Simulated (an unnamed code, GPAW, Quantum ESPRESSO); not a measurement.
# Angle-resolved view of monolayer H-TaSe2, part 3 of 7

Wanted: the bands by layer, the work function or ionisation potential, and valence spectra of monolayer H-TaSe2. The plain 1×1 cell leaves out the charge-density wave that the real sheet forms.

What experiments report for this system:
- Band energy, second non-dispersive CDW state, below Fermi level: 0.9 eV (ARPES; MBE monolayer on bilayer graphene; Weak non-dispersive feature seen near graphene K point, overlapping graphene pi bands; charge-density-wave phase on a substrate.). “Controlling structure and interfacial interaction of monolayer TaSe2 on bilayer graphene”, 2024, arxiv:2407.19207.
- Band energy, lower non-dispersive band, below Fermi level: 0.9 eV (ARPES; MBE-grown monolayer on bilayer graphene; 10 K; Weak non-dispersive state, seen in the graphene K-point spectrum and overlapping graphene pi bands; charge density wave phase). “Controlling structure and interfacial interaction of monolayer TaSe2 on bilayer graphene”, 2024, pmc:11018566.

unnamed code, Quantum ESPRESSO 7.5 and GPAW 26.7.0; DFT, PBEsol, plane-wave PAW, default files, scalar-relativistic (the session's first sound run).

So far, work function, upper face (eV): step 2 (bands by layer, PBEsol) 5.42; step 3 (PBEsol spin-orbit, band structure, with spin orbit) 5.34.

## 4. The same cell in Quantum ESPRESSO

This step: DFT, PBEsol, plane waves, ultrasoft GBRV pseudopotentials, scalar-relativistic (Quantum ESPRESSO 7.5).

The main run's cell is run in Quantum ESPRESSO, with other potentials, to see which digits hang on the program.

The input, scf.in:

```
&control
  calculation = 'scf'
  prefix = 'pes'
  outdir = './tmp'
  pseudo_dir = './pp'
  tprnfor = .true.
/
&system
  ibrav = 0
  nat = 3
  ntyp = 2
  ecutwfc = 40.0
  ecutrho = 200.0
  occupations = 'smearing'
  nbnd = 21
  smearing = 'fd'
  degauss = 0.00147
  nspin = 2
  starting_magnetization(2) = -0.046
/
&electrons
  conv_thr = 3e-09
  mixing_beta = 0.3
  electron_maxstep = 120
  mixing_mode = 'local-TF'
/
ATOMIC_SPECIES
Se 78.9710 se_pbesol_v1.uspp.F.UPF
Ta 180.9479 ta_pbesol_v1.uspp.F.UPF
CELL_PARAMETERS angstrom
 3.389046931 -0.010261291 0.000000000
 1.704682095 2.929130135 0.000000000
 0.000000000 -0.000000000 18.328388340
ATOMIC_POSITIONS crystal
Se 0.833727249 0.833727249 0.591441326
Ta 0.500545501 0.500545501 0.500000000
Se 0.833727249 0.833727249 0.408558674
K_POINTS automatic
12 12 1 0 0 0
```

Command:

```bash
> OMP_NUM_THREADS=1 mpirun -n 4 pw.x -nk 4 -in scf.in > scf.out
```

Output:

```text
Program PWSCF v.7.5 starts

     This program is part of the open-source Quantum ESPRESSO suite
     for quantum simulation of materials; please cite
         "P. Giannozzi et al., J. Phys.:Condens. Matter 21 395502 (2009);
         "P. Giannozzi et al., J. Phys.:Condens. Matter 29 465901 (2017);
         "P. Giannozzi et al., J. Chem. Phys. 152 154105 (2020);
          URL
     in publications or presentations arising from this work. More details at

     Parallel version (MPI & OpenMP), running on       4 processor cores
     Number of MPI processes:                 4
     Threads/MPI process:                     1

     MPI processes distributed on     1 nodes
     133153 MiB available memory on the printing compute node when the environment starts

     Current dimensions of program PWSCF are:
     Max number of different atomic species (ntypx) = 10
     Max number of k-points (npk) =  40000
     Max angular momentum in pseudopotentials (lmaxx) =  4
     Message from routine setup:
     using ibrav=0 with symmetry is DISCOURAGED, use correct ibrav instead

     K-points division:     npool     =       4
     Subspace diagonalization in iterative solution of the eigenvalue problem:
     a serial algorithm will be used

     G-vector sticks info
     --------------------
     sticks:   dense  smooth     PW     G-vecs:    dense   smooth      PW
     Sum         559     451    151                58649    42013    7921

     Using Slab Decomposition

     bravais-lattice index     =            0
     lattice parameter (alat)  =       6.4044  a.u.
     unit-cell volume          =    1229.9904 (a.u.)^3
     number of atoms/cell      =            3
     number of atomic types    =            2
     number of electrons       =        25.00
     number of Kohn-Sham states=           21
     kinetic-energy cutoff     =      40.0000  Ry
     charge density cutoff     =     200.0000  Ry
     scf convergence threshold =      3.0E-09
     mixing beta               =       0.3000
     number of iterations used =            8  local-TF  mixing
     Exchange-correlation= SLA  PW   PSX  PSC
                           (   1   4  10   8   0   0   0)

     celldm(1)=   6.404400  celldm(2)=   0.000000  celldm(3)=   0.000000
     celldm(4)=   0.000000  celldm(5)=   0.000000  celldm(6)=   0.000000

     crystal axes: (cart. coord. in units of alat)
               a(1) = (   0.999995  -0.003028   0.000000 )
               a(2) = (   0.502995   0.864289   0.000000 )
               a(3) = (   0.000000  -0.000000   5.408100 )

     reciprocal axes: (cart. coord. in units 2 pi/alat)
               b(1) = (  0.998246 -0.580955 -0.000000 )
               b(2) = (  0.003497  1.154985  0.000000 )
               b(3) = ( -0.000000  0.000000  0.184908 )

     PseudoPot. # 1 for Se read from file:
     ./pp/se_pbesol_v1.uspp.F.UPF
     Pseudo is Ultrasoft + core correction, Zval =  6.0
     Generated by new atomic code, or converted to UPF format
     Using radial grid of  877 points,  6 beta functions with:
                l(1) =   0
                l(2) =   0
                l(3) =   1
                l(4) =   1
                l(5) =   2
                l(6) =   2
     Q(r) pseudized with  8 coefficients,  rinner =    1.300   1.300   1.300
                                                       1.300   1.300

     PseudoPot. # 2 for Ta read from file:
     ./pp/ta_pbesol_v1.uspp.F.UPF
     Pseudo is Ultrasoft + core correction, Zval = 13.0
     Generated by new atomic code, or converted to UPF format
     Using radial grid of  921 points,  7 beta functions with:
                l(1) =   0
                l(2) =   0
                l(3) =   1
                l(4) =   1
                l(5) =   2
                l(6) =   2
                l(7) =   3
     Q(r) pseudized with  6 coefficients,  rinner =    1.300   1.300   1.300
                                                       1.300   1.300   1.300
                                                       1.300

     atomic species   valence    mass     pseudopotential
     Se                6.00    78.97100     Se( 1.00)
     Ta               13.00   180.94790     Ta( 1.00)

     Starting magnetic structure
     atomic species   magnetization
     Se              0.000
     Ta             -0.046

      2 Sym. Ops. (no inversion) found

   Cartesian axes

     site n.     atom                  positions (alat units)
         1        Se     tau(   1) = (   1.2530842   0.7180571   3.1985738  )
         2        Ta     tau(   2) = (   0.7523152   0.4311005   2.7040499  )
         3        Se     tau(   3) = (   1.2530842   0.7180571   2.2095261  )

     number of k points=    74  Fermi-Dirac smearing, width (Ry)=  0.0015
                       cart. coord. in units 2pi/alat
        k(    1) = (   0.0000000   0.0000000   0.0000000), wk =   0.0069444
        k(    2) = (   0.0002914   0.0962487   0.0000000), wk =   0.0138889
        k(    3) = (   0.0005828   0.1924975   0.0000000), wk =   0.0138889
        k(    4) = (   0.0008743   0.2887462   0.0000000), wk =   0.0138889
        k(    5) = (   0.0011657   0.3849950   0.0000000), wk =   0.0138889
        k(    6) = (   0.0014571   0.4812437   0.0000000), wk =   0.0138889
        k(    7) = (  -0.0017485  -0.5774925   0.0000000), wk =   0.0069444
        k(    8) = (   0.0831871  -0.0484129   0.0000000), wk =   0.0138889
        k(    9) = (   0.0834786   0.0478359   0.0000000), wk =   0.0138889
        k(   10) = (   0.0837700   0.1440846   0.0000000), wk =   0.0138889
        k(   11) = (   0.0840614   0.2403334   0.0000000), wk =   0.0138889
        k(   12) = (   0.0843528   0.3365821   0.0000000), wk =   0.0138889
        k(   13) = (   0.0846442   0.4328308   0.0000000), wk =   0.0138889
        k(   14) = (   0.0814386  -0.6259053   0.0000000), wk =   0.0138889
        k(   15) = (   0.0817300  -0.5296566   0.0000000), wk =   0.0138889
        k(   16) = (   0.0820215  -0.4334078   0.0000000), wk =   0.0138889
[...]
k(   67) = (   0.4156442  -0.3383131   0.0000000), wk =   0.0138889
        k(   68) = (  -0.4991228   0.2904773   0.0000000), wk =   0.0069444
        k(   69) = (  -0.4988314   0.3867260   0.0000000), wk =   0.0138889
        k(   70) = (  -0.4985400   0.4829747   0.0000000), wk =   0.0138889
        k(   71) = (  -0.4982485   0.5792235   0.0000000), wk =   0.0138889
        k(   72) = (  -0.4979571   0.6754722   0.0000000), wk =   0.0138889
        k(   73) = (  -0.4976657   0.7717210   0.0000000), wk =   0.0138889
[...]
absolute magnetization    =     0.22 Bohr mag/cell

     iteration #  2     ecut=    40.00 Ry     beta= 0.30
     Davidson diagonalization with overlap
     ethr =  3.09E-04,  avg # of iterations =  1.0

     negative rho (up, down):  4.686E-02 4.667E-02

     total energy              =    -228.53288514 Ry
     estimated scf accuracy    <       0.05015391 Ry

     total magnetization       =    -0.16 Bohr mag/cell
     absolute magnetization    =     0.19 Bohr mag/cell

     iteration #  3     ecut=    40.00 Ry     beta= 0.30
     Davidson diagonalization with overlap
     ethr =  2.01E-04,  avg # of iterations =  3.3

     negative rho (up, down):  4.719E-02 4.752E-02

     total energy              =    -228.53725763 Ry
     estimated scf accuracy    <       0.01043459 Ry

     total magnetization       =    -0.06 Bohr mag/cell
     absolute magnetization    =     0.08 Bohr mag/cell

     iteration #  4     ecut=    40.00 Ry     beta= 0.30
     Davidson diagonalization with overlap
     ethr =  4.17E-05,  avg # of iterations =  4.5

     negative rho (up, down):  4.789E-02 4.760E-02

     total energy              =    -228.53695934 Ry
     estimated scf accuracy    <       0.00361750 Ry

     total magnetization       =    -0.04 Bohr mag/cell
     absolute magnetization    =     0.05 Bohr mag/cell

     iteration #  5     ecut=    40.00 Ry     beta= 0.30
     Davidson diagonalization with overlap
     ethr =  1.45E-05,  avg # of iterations =  3.6

     negative rho (up, down):  4.733E-02 4.758E-02

     total energy              =    -228.53679711 Ry
     estimated scf accuracy    <       0.00124573 Ry

     total magnetization       =    -0.01 Bohr mag/cell
     absolute magnetization    =     0.02 Bohr mag/cell

     iteration #  6     ecut=    40.00 Ry     beta= 0.30
     Davidson diagonalization with overlap
     ethr =  4.98E-06,  avg # of iterations =  5.6

     negative rho (up, down):  4.737E-02 4.764E-02

     total energy              =    -228.53683891 Ry
     estimated scf accuracy    <       0.00049773 Ry

     total magnetization       =     0.01 Bohr mag/cell
     absolute magnetization    =     0.01 Bohr mag/cell

     iteration #  7     ecut=    40.00 Ry     beta= 0.30
     Davidson diagonalization with overlap
     ethr =  1.99E-06,  avg # of iterations =  2.0

     negative rho (up, down):  4.822E-02 4.802E-02

     total energy              =    -228.53683488 Ry
     estimated scf accuracy    <       0.00033416 Ry

     total magnetization       =     0.02 Bohr mag/cell
     absolute magnetization    =     0.02 Bohr mag/cell

     iteration #  8     ecut=    40.00 Ry     beta= 0.30
     Davidson diagonalization with overlap
     ethr =  1.34E-06,  avg # of iterations =  5.3

     negative rho (up, down):  4.802E-02 4.787E-02

     total energy              =    -228.53684284 Ry
     estimated scf accuracy    <       0.00012194 Ry

     total magnetization       =     0.01 Bohr mag/cell
     absolute magnetization    =     0.01 Bohr mag/cell

     iteration #  9     ecut=    40.00 Ry     beta= 0.30
     Davidson diagonalization with overlap
     ethr =  4.88E-07,  avg # of iterations =  2.3

     negative rho (up, down):  4.790E-02 4.792E-02

     total energy              =    -228.53693094 Ry
     estimated scf accuracy    <       0.00003745 Ry

     total magnetization       =     0.01 Bohr mag/cell
     absolute magnetization    =     0.01 Bohr mag/cell

     iteration # 10     ecut=    40.00 Ry     beta= 0.30
     Davidson diagonalization with overlap
     ethr =  1.50E-07,  avg # of iterations =  5.7

     negative rho (up, down):  4.774E-02 4.777E-02

     total energy              =    -228.53694664 Ry
     estimated scf accuracy    <       0.00000273 Ry

     total magnetization       =     0.00 Bohr mag/cell
     absolute magnetization    =     0.00 Bohr mag/cell

     iteration # 11     ecut=    40.00 Ry     beta= 0.30
     Davidson diagonalization with overlap
     ethr =  1.09E-08,  avg # of iterations =  4.5

     negative rho (up, down):  4.774E-02 4.775E-02

     total energy              =    -228.53695058 Ry
     estimated scf accuracy    <       0.00000106 Ry

     total magnetization       =     0.00 Bohr mag/cell
     absolute magnetization    =     0.00 Bohr mag/cell

     iteration # 12     ecut=    40.00 Ry     beta= 0.30
     Davidson diagonalization with overlap
     ethr =  4.23E-09,  avg # of iterations =  2.2

     negative rho (up, down):  4.774E-02 4.775E-02

     total energy              =    -228.53695078 Ry
     estimated scf accuracy    <       0.00000002 Ry

     total magnetization       =     0.00 Bohr mag/cell
     absolute magnetization    =     0.00 Bohr mag/cell

     iteration # 13     ecut=    40.00 Ry     beta= 0.30
     Davidson diagonalization with overlap
     ethr =  7.18E-11,  avg # of iterations =  4.5

     negative rho (up, down):  4.775E-02 4.775E-02

     total energy              =    -228.53695083 Ry
     estimated scf accuracy    <          9.4E-09 Ry

     total magnetization       =     0.00 Bohr mag/cell
     absolute magnetization    =     0.00 Bohr mag/cell

     iteration # 14     ecut=    40.00 Ry     beta= 0.30
     Davidson diagonalization with overlap
     ethr =  3.75E-11,  avg # of iterations =  2.0

     negative rho (up, down):  4.775E-02 4.775E-02

     Magnetic moment per site  (integrated on atomic sphere of radius R)
     atom   1 (R=0.314)  charge=  4.0055  magn=  0.0000
     atom   2 (R=0.314)  charge=  9.8908  magn=  0.0000
     atom   3 (R=0.314)  charge=  4.0055  magn=  0.0000

     End of self-consistent calculation

     Number of k-points >= 100: set verbosity='high' to print the bands.

     the Fermi energy is    -0.1305 ev

!    total energy              =    -228.53695084 Ry
     estimated scf accuracy    <          4.9E-10 Ry
     smearing contrib. (-TS)   =      -0.00020161 Ry
     internal energy E=F+TS    =    -228.53674923 Ry

     The total energy is F=E-TS. E is the sum of the following terms:
     one-electron contribution =    -759.49321450 Ry
     hartree contribution      =     380.60529663 Ry
     xc contribution           =    -100.92422934 Ry
     ewald contribution        =     251.27539798 Ry

     total magnetization       =     0.00 Bohr mag/cell
     absolute magnetization    =     0.00 Bohr mag/cell

     convergence has been achieved in  14 iterations

     negative rho (up, down):  4.775E-02 4.775E-02

     Forces acting on atoms (cartesian axes, Ry/au):

     atom    1 type  1   force =     0.00017554    0.00010060    0.00119544
     atom    2 type  2   force =    -0.00035108   -0.00020121    0.00000000
     atom    3 type  1   force =     0.00017554    0.00010060   -0.00119544

     Total force =     0.001762     Total SCF correction =     0.000017

     XML data file, charge density, pseudopotentials, collected wavefunctions

     Called by init_run:

     Called by electrons:

     Called by c_bands:

     Called by *egterg:

     Called by h_psi:

     General routines

     Parallel routines

=------------------------------------------------------------------------------=
   JOB DONE.
=------------------------------------------------------------------------------=
```

This step gave:

| Quantity | Value |
| --- | --- |
| free energy | -3109.4036 eV |
| Fermi energy | -0.1305 eV |

## 5. Quantum ESPRESSO: planar potential

pp.x writes the bare plus Hartree potential and average.x takes its planar mean, whose flat part in the vacuum is the vacuum level.

The input, pp.in:

```
&inputpp
  prefix = 'pes'
  outdir = './tmp'
  filplot = 'v.dat'
  plot_num = 11
/
```

The input, average.in:

```
1
v.dat
1.0
400
3
3.779
```

Command:

```bash
> OMP_NUM_THREADS=1 pp.x -in pp.in > pp.out
> OMP_NUM_THREADS=1 average.x < average.in > average.out
```

Output:

```text
[banner, memory and clock lines left out]
Program POST-PROC v.7.5 starts

          URL

     ./tmp/pes.save/

     IMPORTANT: XC functional enforced from input :
     Exchange-correlation= PBESOL
                           (   1   4  10   8   0   0   0)
     Any further DFT definition will be discarded
     Please, verify this is what you really want

     G-vector sticks info

     negative rho (up, down):  4.775E-02 4.775E-02

     Calling punch_plot, plot_num =  11
     Writing data to file  v.dat
     Message from routine chdens:
     namelist plot not found or invalid, exiting

Note: The following floating-point exceptions are signalling: IEEE_DENORMAL
```

Numbers from this step:

```yaml
work_function_upper_face: 5.415 eV
work_function_lower_face: 5.415 eV
```

From the Fermi level. Planar mean, electrostatic potential against z:

| z (Å) | planar mean, electrostatic potential (eV) |
| --- | --- |
| 0.0 | 5.42 |
| 0.5 | 5.42 |
| 1.0 | 5.42 |
| 1.5 | 5.42 |
| 2.0 | 5.42 |
| 2.5 | 5.42 |
| 3.0 | 5.42 |
| 3.5 | 5.42 |
| 4.0 | 5.41 |
| 4.5 | 5.41 |
| 5.0 | 5.39 |
| 5.5 | 5.30 |
| 6.0 | 4.86 |
| 6.5 | 2.82 |
| 7.0 | -5.89 |
| 7.5 | -15.0 |
| 8.0 | -7.77 |
| 8.5 | -5.17 |
| 9.0 | -6.10 |
| 9.5 | -5.99 |
| 10.0 | -4.80 |
| 10.5 | -11.2 |
| 11.0 | -13.6 |
| 11.5 | -1.59 |
| 12.0 | 3.88 |
| 12.5 | 5.09 |
| 13.0 | 5.34 |
| 13.5 | 5.40 |
| 14.0 | 5.41 |
| 14.5 | 5.41 |
| 15.0 | 5.42 |
| 15.5 | 5.42 |
| 16.0 | 5.42 |
| 16.5 | 5.42 |
| 17.0 | 5.42 |
| 17.5 | 5.42 |
| 18.0 | 5.42 |

[end of part 3 of 7]

[Logs are printed without paths, hosts, clocks, repeated set-up lines and the standing remarks that a program may print on its own settings, such as how far it seeks lower states.]

[Hosts, paths, dates, database ids (printed as entryN), source tags and the programs' standing remarks are cut or masked in the printed files.]

[Maps of the electrostatic potential energy from the unnamed code leave out the sawtooth potential of an applied field or a dipole correction, so their vacuum need not be flat; work functions include it.]
